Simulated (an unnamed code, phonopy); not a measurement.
**How KF (Carobbiite, Fm-3m) expands on warming**

Aim: the lattice, expansion, heat capacity and bulk modulus of KF (Carobbiite) as it warms.

Measurements to reproduce:
- volume expansion coefficient 104.4 1e-6/K and heat capacity C_P per formula unit 49 J/mol/K near room temperature (given in “High-Throughput Prediction of Finite-Temperature Properties using the Quasi-Harmonic Approximation”, 2016, arXiv:1603.06924)
- volume expansion coefficient 95.1 1e-6/K near room temperature (given in “Descriptors for thermal expansion in solids”, 2017, arXiv:1701.03966)

Calculated with the unnamed code; DFT LDA, scalar-relativistic, plane waves, PAW.

This is a report of a sequence of runs, with most program output left out.

### 1. The starting structure

The structure is cubic, space group Fm-3m (No. 225). The conventional cell has a = 5.344 Å, b = 5.344 Å, c = 5.344 Å, α = 90.00°, β = 90.00°, γ = 90.00°. Nearest to K lie 6 F at 2.67 Å. Nearest to F lie 6 K at 2.67 Å. Farther neighbours and most contacts between anions are not listed.

Structure file:

```cif
data_structure
_symmetry_space_group_name_H-M 'P 1'
_symmetry_Int_Tables_number 1
_cell_length_a 3.7786
_cell_length_b 3.7786
_cell_length_c 3.7786
_cell_angle_alpha 60.000
_cell_angle_beta 60.000
_cell_angle_gamma 60.000
_cell_volume 38.15
loop_
_atom_site_label
_atom_site_type_symbol
_atom_site_fract_x
_atom_site_fract_y
_atom_site_fract_z
_atom_site_occupancy
K1 K 0.00000 0.00000 0.00000 1
F2 F 0.50000 0.50000 0.50000 1
```

### 2. A first coarse run

Before spending time, one coarse run tells the gap and the pressure of the starting cell.

input.yaml

```yaml
crystal:
  lattice:
    - [0.0, 2.67185, 2.67185]
    - [2.67185, 0.0, 2.67185]
    - [2.67185, 2.67185, 0.0]
  atoms:
    - { symbol: K, position: [0.0, 0.0, 0.0] }
    - { symbol: F, position: [0.5, 0.5, 0.5] }
kpoints:
  mp_grid: { grid: [6, 6, 6] }
hamiltonian:
  xc: lda
scf:
  occupations: { method: gaussian, width: 0.1 }
output:
  forces: true
  stress: true
  eigenvalues: true
```

Command:

```sh
$ dft run input.yaml --threads 4 --pin off --max-ram 16384MiB --backend cpu --events-out ev --progress --plain --runs-dir out
```

Elapsed: 0.92 s, on 4 threads of Arm Neoverse V1, shared host; peak memory 0.25 GiB.

This step gave:

- pressure: -3.498 GPa
- gap on the k-mesh: 5.808 eV
- volume per atom: 19.07 Å³

The start is under -3.5 GPa at this level and looks like an insulator or semiconductor on this mesh.

### 3. Relaxation

The vibrations must be taken about the equilibrium of this functional, not about the starting cell, so the structure is relaxed.

input.yaml, the sections that differ from step 2:

```yaml
kpoints:
  mp_grid: { grid: [8, 8, 8] }
scf:
  occupations: { method: gaussian, width: 0.02 }
relax:
  adjacent_minimum: "off"
  f_tol: 0.005
  max_steps: 80
  cell: { stress_tol: 0.05 }
# crystal, hamiltonian, output: as in step 2
```

Elapsed: 2.4 s, on 4 threads; peak memory 0.28 GiB.

Step by step:

```csv
step,energy less that of the first step (eV),largest force component (eV/Å),pressure (GPa),volume (Å³)
1,0.0000,0.0000,-3.50,38.15
2,-0.0516,0.0000,0.51,34.29
3,-0.0508,0.0000,-0.08,34.73
4,-0.0510,0.0000,0.00,34.67
5*,-0.0452,0.0000,-0.35,34.67
6,-0.0463,0.0000,0.02,34.40
7*,-0.0453,0.0000,-0.01,34.40
```

Relaxation steps marked * repeat the geometry before them on a plane-wave basis chosen anew for their cell, so energy and pressure can jump there.

Forces are held to the 48 operations that the run works with; a distortion that breaks them can't arise in this run.

```csv
"conventional cell, symmetrised",before,after,change
a (Å),5.344,5.163,-3.4 %
b (Å),5.344,5.163,-3.4 %
c (Å),5.344,5.163,-3.4 %
volume (Å³/atom),19.07,17.20,-9.8 %
```

Final coordinates:

```xyz
2
Lattice="0.0000 2.5813 2.5813 2.5813 0.0000 2.5813 2.5813 2.5813 0.0000" Properties=species:S:1:pos:R:3 pbc="T T T"
K     0.0000    0.0000    0.0000
F     2.5813    2.5813    2.5813
```

This step gave:

```yaml
pressure: -0.01120 GPa
gap_on_the_k_mesh: 6.366 eV
volume_per_atom: 17.20 Å³
```

The relaxation ends with a pressure of -0.01 GPa.

### 4. A second relaxation

The relaxation is run once more from where the first one ended, as the script does after a large change of volume or of the gap, with mesh and occupations reviewed.

Changes to input.yaml since step 3:

```diff
@@ -2,5 +2,5 @@
   lattice:
-    - [0.0, 2.67185, 2.67185]
-    - [2.67185, 0.0, 2.67185]
-    - [2.67185, 2.67185, 0.0]
+    - [0.0, 2.5812889193, 2.5812889193]
+    - [2.5812889193, 0.0, 2.5812889193]
+    - [2.5812889193, 2.5812889193, 0.0]
   atoms:
```

Elapsed: 0.8 s, on 4 threads; peak memory 0.28 GiB; 2.4 s of CPU time.

Little changed from the start: no atom moved by 0.005 Å and no cell edge by 0.1 %.

### 5. Tight relaxation

The thresholds are tightened for a last relaxation ahead of the phonons, and where mesh or smearing change with them the cell follows.

input.yaml, the sections that differ from step 4:

```yaml
scf:
  occupations: { method: fixed }
relax:
  adjacent_minimum: "off"
  f_tol: 0.001
  max_steps: 60
  cell: { stress_tol: 0.01 }
# crystal, kpoints, hamiltonian, output: as in step 4
```

The job ended after 1 s (4 threads; peak memory 0.27 GiB).

Little changed from the start: no atom moved by 0.005 Å and no cell edge by 0.1 %.

Numbers from this step:

- pressure: 3.66e-5 GPa
- gap on the k-mesh: 6.368 eV
- volume per atom: 17.19 Å³

The residual pressure is 3.7e-5 GPa, small enough for phonons.

### 6. Phonons on strained cells, cutoff 487.2 eV, k-mesh 8×8×8

The study relaxes the crystal at several strains, solves the phonons on some of them and minimises the free energy at each temperature (static energy, vibrations, the electrons in a metal, and PV under a set pressure); the q-mesh sets how far the force constants reach.

input.yaml, the sections that differ from step 5:

```yaml
crystal:
  lattice:
    - [0.0, 2.5810700738, 2.5810700738]
    - [2.5810700738, 0.0, 2.5810700738]
    - [2.5810700738, 2.5810700738, 0.0]
  atoms:
    - { symbol: K, position: [0.0, 0.0, 0.0] }
    - { symbol: F, position: [0.5, 0.5, 0.5] }
output:
  eigenvalues: true
phonons:
  method: dfpt
  qmesh: [2, 2, 2]
  temperatures: { t_max: 800.0, t_step: 50 }
  thermal_expansion: {}
# kpoints, hamiltonian, scf: as in step 5
# relax: removed
```

Wall time 1.8 min (4 threads); peak memory 0.53 GiB.

Numbers from this step:

```
pressure                                         : 0.003637 GPa
volume expansion coefficient at 298 K            : 96.20 1e-6/K
C_P at 298 K                                     : 24.56 J/mol-atom/K
entropy at 298 K                                 : 32.31 J/mol-atom/K
isothermal bulk modulus at 298 K                 : 36.64 GPa
Grüneisen parameter at 298 K                     : 1.601
volume at 298 K                                  : 17.71 Å³/atom
principal linear expansion coefficients at 298 K : 32.07, 32.07, 32.07 1e-6/K
```

Strained cells of the study; zero-point energy where phonons were solved; the pressures are stresses at a fixed cutoff and can carry an offset from the finite basis. Expansion cells, by row:

```csv
cell,|a| (Å),|b| (Å),|c| (Å),V (Å³/atom),E - E_lowest (meV/atom),"pressure, compression positive (GPa)",gap (eV),zero-point energy (meV/atom)
1,3.65,3.65,3.65,17.19,0,-0.007,6.368,-
2,3.679,3.679,3.679,17.61,1.3,-0.992,6.232,-
3,3.621,3.621,3.621,16.79,1.384,1.102,6.508,-
4,3.651,3.651,3.651,17.2,0.001,-0.024,6.366,33.05
5,3.669,3.669,3.669,17.46,0.536,-0.652,6.28,32.22
6,3.677,3.677,3.677,17.58,1.107,-0.919,6.242,31.86
7,3.704,3.704,3.704,17.96,4.275,-1.72,6.123,30.68
8,3.731,3.731,3.731,18.36,9.375,-2.435,6.006,29.51
9,3.758,3.758,3.758,18.76,16.27,-3.068,5.893,28.35
10,3.785,3.785,3.785,19.17,24.85,-3.628,5.782,27.2
11,3.614,3.614,3.614,16.69,2.123,1.384,6.542,-
12,3.632,3.632,3.632,16.95,0.513,0.654,6.453,-
13,3.815,3.815,3.815,19.63,36.13,-4.168,5.664,-
```

Quasi-harmonic; a, b, c are the run's own cell vectors. Expansion, by row:

```csv
T (K),a (Å),b (Å),c (Å),alpha (deg),beta (deg),gamma (deg),cell volume (Å³/cell),alpha_a (1e-6/K),alpha_b (1e-6/K),alpha_c (1e-6/K),alpha_V (1e-6/K),C_P (J/mol-atom/K),C_V (J/mol-atom/K),S (J/mol-atom/K),B_T (GPa),B_S (GPa),Grueneisen,extrapolation,fit error (1e-6/K)
0,3.665,3.665,3.665,60,60,60,34.81,0,0,0,0,0,0,0,41.91,41.91,-,0,0
50,3.665,3.665,3.665,60,60,60,34.81,4.97,4.97,4.97,14.9,5.859,5.854,2.299,41.8,41.83,1.115,0,0.01
100,3.667,3.667,3.667,60,60,60,34.87,16.87,16.87,16.87,50.62,15.35,15.24,9.571,41.09,41.39,1.433,0,0.03
150,3.671,3.671,3.671,60,60,60,34.98,23.6,23.6,23.6,70.81,20.03,19.71,16.8,40.08,40.72,1.516,0,0.04
200,3.676,3.676,3.676,60,60,60,35.11,27.41,27.41,27.41,82.22,22.35,21.8,22.91,38.97,39.97,1.554,0,0.03
250,3.681,3.681,3.681,60,60,60,35.27,30.02,30.02,30.02,90.05,23.69,22.88,28.06,37.8,39.15,1.58,0,0.03
298.1,3.686,3.686,3.686,60,60,60,35.42,32.07,32.07,32.07,96.2,24.56,23.48,32.31,36.64,38.33,1.601,0,0.06
300,3.687,3.687,3.687,60,60,60,35.43,32.14,32.14,32.14,96.42,24.59,23.5,32.46,36.6,38.29,1.602,0,0.06
350,3.693,3.693,3.693,60,60,60,35.61,34.09,34.09,34.09,102.3,25.28,23.89,36.3,35.35,37.4,1.622,0,0.1
400,3.699,3.699,3.699,60,60,60,35.79,36.03,36.03,36.03,108.1,25.86,24.14,39.72,34.05,36.47,1.643,0,0.13
450,3.706,3.706,3.706,60,60,60,35.99,38.07,38.07,38.07,114.2,26.4,24.32,42.8,32.7,35.5,1.664,0,0.13
500,3.713,3.713,3.713,60,60,60,36.21,40.29,40.29,40.29,120.9,26.94,24.45,45.61,31.3,34.49,1.687,0,0.09
550,3.721,3.721,3.721,60,60,60,36.43,42.79,42.79,42.79,128.4,27.51,24.54,48.2,29.83,33.43,1.712,0,0.09
600,3.729,3.729,3.729,60,60,60,36.67,45.68,45.68,45.68,137.1,28.13,24.61,50.62,28.27,32.31,1.738,0,0.21
650,3.738,3.738,3.738,60,60,60,36.94,49.11,49.11,49.11,147.3,28.84,24.67,52.9,26.62,31.12,1.768,0,0.36
700,3.748,3.748,3.748,60,60,60,37.22,53.28,53.28,53.28,159.8,29.69,24.71,55.07,24.84,29.85,1.801,0,0.42
750,3.758,3.758,3.758,60,60,60,37.53,58.56,58.56,58.56,175.7,30.75,24.75,57.15,22.92,28.48,1.839,0,0.13
800,3.77,3.77,3.77,60,60,60,37.88,65.56,65.56,65.56,196.7,32.12,24.78,59.17,20.8,26.97,1.884,0,1.3
```

Expansion coefficient against temperature; values in 1e-6/K:

```csv
temperature (K),volume,principal 1
0,0,0
50,14.9,4.97
100,50.6,16.9
150,70.8,23.6
200,82.2,27.4
250,90.0,30.0
298,96.2,32.1
300,96.4,32.1
350,102,34.1
400,108,36.0
450,114,38.1
500,121,40.3
550,128,42.8
600,137,45.7
650,147,49.1
700,160,53.3
750,176,58.6
800,197,65.6
```

At 298 K the volume expansion is 96.2 × 10⁻⁶/K and B_T is 36.6 GPa. The log warns that this q-mesh is too narrow, so the figure can be far off. The program raised the cutoff to 487.2 eV by itself: with no cutoff typed, the study takes about 1.16 times the default for its relaxations and scales it with the volume for the phonons.

### 7. Quasi-harmonic fit by phonopy

This step: DFT LDA, scalar-relativistic, plane waves, PAW (phonopy 4.10.0).

This step gave:

```yaml
volume_expansion_coefficient_at_300_k: 96.19 1e-6/K
isothermal_bulk_modulus_at_300_k: 36.62 GPa
c_p_at_300_k: 24.66 J/mol-atom/K
grueneisen_parameter_at_300_k: 1.599
```

Energy (each curve on its own zero) against volume; values in meV/atom:

```csv
volume (Å³/atom),static,F at 0 K,F at 300 K,F at 800 K
17.201,0,2.64,6.61,16.7
17.461,0.54,2.35,5.23,12.4
17.578,1.11,2.55,4.92,10.8
17.963,4.27,4.54,5.18,6.63
18.357,9.37,8.47,7.25,4.04
18.759,16.3,14.2,11.0,2.85
19.170,24.9,21.6,16.2,2.91
```

Phonopy-qha, vinet fit of F(V) at each temperature. Qha vinet, by row:

```csv
T (K),fitted volume (Å³/atom),alpha_V (1e-6/K),B_T (GPa),C_P (J/mol-atom/K),Grueneisen
100,17.44,47.79,41.13,14.95,1.354
150,17.49,69.28,40.14,20.03,1.486
200,17.56,81.48,39.03,22.43,1.542
250,17.63,89.63,37.85,23.78,1.575
300,17.71,96.19,36.62,24.66,1.599
350,17.8,102.2,35.34,25.34,1.621
400,17.9,108.2,34.01,25.91,1.643
450,18,114.6,32.62,26.45,1.665
500,18.1,121.5,31.18,26.99,1.689
550,18.22,129.2,29.69,27.56,1.715
600,18.34,138.1,28.13,28.18,1.744
650,18.47,148.4,26.52,28.9,1.775
700,18.61,160.6,24.83,29.74,1.809
750,18.77,175.3,23.08,30.75,1.847
```

Table of volume expansion coefficient by temperature; values in 1e-6/K:

```csv
temperature (K),"phonopy-qha, Vinet",unnamed code's own study
100,47.8,50.6
150,69.3,70.8
200,81.5,82.2
250,89.6,90.0
300,96.2,96.4
350,102,102
400,108,108
450,115,114
500,121,121
550,129,128
600,138,137
650,148,147
700,161,160
750,175,176
```

The fit gives a volume expansion of 96.2 × 10⁻⁶/K at 300 K, against 96.2 at 298 K from the study itself, whose static fit uses more cells.

### 8. Phonons on strained cells, k-mesh 4×4×4, q-mesh 4×4×4

Thermal expansion follows from how the free energy of the vibrations (and of the electrons in a metal) changes with strain, so the program makes strained cells, their phonons and a fit in one run.

This step: DFT LDA, scalar-relativistic, plane waves, PAW (unnamed code).

Changes to input.yaml since step 6:

```diff
@@ -9,3 +9,3 @@
 kpoints:
-  mp_grid: { grid: [8, 8, 8] }
+  mp_grid: { grid: [4, 4, 4] }
 hamiltonian:
@@ -18,3 +18,3 @@
   method: dfpt
-  qmesh: [2, 2, 2]
+  qmesh: [4, 4, 4]
   temperatures: { t_max: 800.0, t_step: 50 }
```

Elapsed: 2 min, on 4 threads; peak memory 0.47 GiB; 7.1 min of CPU time.

Numbers from this step:

```
pressure                                         : 0.004978 GPa
volume expansion coefficient at 298 K            : 95.54 1e-6/K
C_P at 298 K                                     : 24.54 J/mol-atom/K
entropy at 298 K                                 : 32.36 J/mol-atom/K
isothermal bulk modulus at 298 K                 : 36.59 GPa
Grüneisen parameter at 298 K                     : 1.588
principal linear expansion coefficients at 298 K : 31.85, 31.85, 31.85 1e-6/K
```

Strained cells of the study; zero-point energy where phonons were solved; the pressures are stresses at a fixed cutoff and can carry an offset from the finite basis. Expansion cells, by row:

```csv
cell,|a| (Å),|b| (Å),|c| (Å),V (Å³/atom),E - E_lowest (meV/atom),"pressure, compression positive (GPa)",gap (eV),zero-point energy (meV/atom)
1,3.65,3.65,3.65,17.19,0,-0.005,6.368,-
2,3.679,3.679,3.679,17.61,1.295,-0.989,6.232,-
3,3.621,3.621,3.621,16.79,1.393,1.103,6.508,-
4,3.651,3.651,3.651,17.2,0.001,-0.024,6.365,33.04
5,3.669,3.669,3.669,17.46,0.544,-0.654,6.28,32.22
6,3.677,3.677,3.677,17.57,1.087,-0.91,6.243,31.86
7,3.703,3.703,3.703,17.95,4.179,-1.702,6.125,30.7
8,3.73,3.73,3.73,18.34,9.163,-2.411,6.01,29.55
9,3.756,3.756,3.756,18.74,15.9,-3.038,5.898,28.41
10,3.783,3.783,3.783,19.15,24.28,-3.596,5.789,27.27
11,3.614,3.614,3.614,16.7,2.126,1.381,6.541,-
12,3.633,3.633,3.633,16.95,0.517,0.652,6.452,-
13,3.814,3.814,3.814,19.61,35.45,-4.14,5.671,-
```

Quasi-harmonic; a, b, c are the run's own cell vectors. Expansion, by row:

```csv
T (K),a (Å),b (Å),c (Å),alpha (deg),beta (deg),gamma (deg),cell volume (Å³/cell),alpha_a (1e-6/K),alpha_b (1e-6/K),alpha_c (1e-6/K),alpha_V (1e-6/K),C_P (J/mol-atom/K),C_V (J/mol-atom/K),S (J/mol-atom/K),B_T (GPa),B_S (GPa),Grueneisen,extrapolation,fit error (1e-6/K)
0,3.665,3.665,3.665,60,60,60,34.81,0,0,0,0,0,0,0,41.89,41.89,-,0,0
50,3.665,3.665,3.665,60,60,60,34.81,4.73,4.73,4.73,14.2,5.876,5.872,2.365,41.77,41.8,1.059,0,0.04
100,3.667,3.667,3.667,60,60,60,34.87,16.61,16.61,16.61,49.84,15.34,15.23,9.638,41.06,41.34,1.41,0,0.11
150,3.671,3.671,3.671,60,60,60,34.98,23.35,23.35,23.35,70.05,20.02,19.71,16.86,40.04,40.67,1.499,0,0.13
200,3.675,3.675,3.675,60,60,60,35.11,27.16,27.16,27.16,81.49,22.34,21.79,22.97,38.92,39.9,1.539,0,0.08
250,3.681,3.681,3.681,60,60,60,35.26,29.79,29.79,29.79,89.36,23.68,22.88,28.11,37.76,39.08,1.566,0,0.05
298.1,3.686,3.686,3.686,60,60,60,35.42,31.85,31.85,31.85,95.54,24.54,23.48,32.36,36.59,38.24,1.588,0,0.16
300,3.686,3.686,3.686,60,60,60,35.42,31.92,31.92,31.92,95.76,24.57,23.5,32.51,36.54,38.21,1.588,0,0.17
350,3.692,3.692,3.692,60,60,60,35.6,33.89,33.89,33.89,101.7,25.25,23.89,36.35,35.29,37.31,1.61,0,0.25
400,3.699,3.699,3.699,60,60,60,35.79,35.85,35.85,35.85,107.5,25.84,24.14,39.77,33.98,36.37,1.631,0,0.25
450,3.706,3.706,3.706,60,60,60,35.98,37.91,37.91,37.91,113.7,26.38,24.32,42.84,32.63,35.39,1.653,0,0.15
500,3.713,3.713,3.713,60,60,60,36.2,40.16,40.16,40.16,120.5,26.91,24.45,45.65,31.21,34.36,1.677,0,0.1
550,3.721,3.721,3.721,60,60,60,36.42,42.71,42.71,42.71,128.1,27.48,24.54,48.24,29.72,33.29,1.702,0,0.3
600,3.729,3.729,3.729,60,60,60,36.66,45.65,45.65,45.65,137,28.11,24.61,50.66,28.15,32.15,1.73,0,0.4
650,3.738,3.738,3.738,60,60,60,36.92,49.16,49.16,49.16,147.5,28.83,24.67,52.93,26.48,30.94,1.76,0,0.21
700,3.747,3.747,3.747,60,60,60,37.21,53.47,53.47,53.47,160.4,29.69,24.71,55.1,24.68,29.65,1.794,0,0.52
750,3.758,3.758,3.758,60,60,60,37.52,58.95,58.95,58.95,176.9,30.77,24.75,57.18,22.71,28.24,1.834,0,1.09
800,3.77,3.77,3.77,60,60,60,37.88,66.29,66.29,66.29,198.9,32.19,24.78,59.21,20.54,26.68,1.88,0,0.6
```

Expansion coefficient against temperature; values in 1e-6/K:

```csv
temperature (K),volume,principal 1
0,0,0
50,14.2,4.73
100,49.8,16.6
150,70.0,23.4
200,81.5,27.2
250,89.4,29.8
298,95.5,31.9
300,95.8,31.9
350,102,33.9
400,108,35.9
450,114,37.9
500,120,40.2
550,128,42.7
600,137,45.6
650,147,49.2
700,160,53.5
750,177,59.0
800,199,66.3
```

Changing the q-mesh (2×2×2 → 4×4×4) and the k-mesh (8×8×8 → 4×4×4) takes the volume expansion at 298 K from 96.2 to 95.5 × 10⁻⁶/K and B_T from 36.6 to 36.6 GPa.

### 9. Free-energy fit

This step: DFT LDA, scalar-relativistic, plane waves, PAW (phonopy 4.10.0).

Numbers from this step:

```yaml
volume_expansion_coefficient_at_300_k: 95.67 1e-6/K
isothermal_bulk_modulus_at_300_k: 36.51 GPa
c_p_at_300_k: 24.65 J/mol-atom/K
grueneisen_parameter_at_300_k: 1.585
```

The energy (each curve on its own zero) by volume; values in meV/atom:

```csv
volume (Å³/atom),static,F at 0 K,F at 300 K,F at 800 K
17.202,0,2.6,6.48,16.4
17.462,0.54,2.32,5.12,12.2
17.575,1.09,2.52,4.83,10.6
17.955,4.18,4.45,5.08,6.51
18.343,9.16,8.28,7.09,3.95
18.740,15.9,13.9,10.7,2.75
19.145,24.3,21.1,15.8,2.75
```

Phonopy-qha, vinet fit of F(V) at each temperature. Qha vinet, by row:

```csv
T (K),fitted volume (Å³/atom),alpha_V (1e-6/K),B_T (GPa),C_P (J/mol-atom/K),Grueneisen
100,17.43,47.09,41.03,14.94,1.332
150,17.49,68.62,40.03,20.02,1.468
200,17.55,80.87,38.92,22.42,1.527
250,17.63,89.07,37.74,23.76,1.56
300,17.71,95.67,36.51,24.65,1.585
350,17.8,101.7,35.23,25.32,1.608
400,17.89,107.8,33.89,25.89,1.631
450,17.99,114.2,32.51,26.43,1.654
500,18.1,121.2,31.07,26.96,1.679
550,18.21,129.1,29.57,27.54,1.706
600,18.33,138.1,28.01,28.16,1.735
650,18.46,148.5,26.4,28.88,1.767
700,18.61,160.9,24.71,29.73,1.803
750,18.76,175.8,22.95,30.75,1.842
```

Table of volume expansion coefficient by temperature; values in 1e-6/K:

```csv
temperature (K),"phonopy-qha, Vinet",unnamed code's own study
100,47.1,49.8
150,68.6,70.0
200,80.9,81.5
250,89.1,89.4
300,95.7,95.8
350,102,102
400,108,108
450,114,114
500,121,120
550,129,128
600,138,137
650,149,147
700,161,160
750,176,177
```

The fit gives a volume expansion of 95.7 × 10⁻⁶/K at 300 K, against 95.5 at 298 K from the study itself, whose static fit uses more cells.

(Part 1 of 2 ends here.)

[Logs are printed without paths, hosts, clocks, repeated set-up lines and the standing remarks that a program may print on its own settings, such as how far it seeks lower states.]

[Hosts, paths, dates, database ids (printed as entryN), source tags and the programs' standing remarks are cut or masked in the printed files.]

[A step with changed settings may run another functional than the one named; its input shows which.]
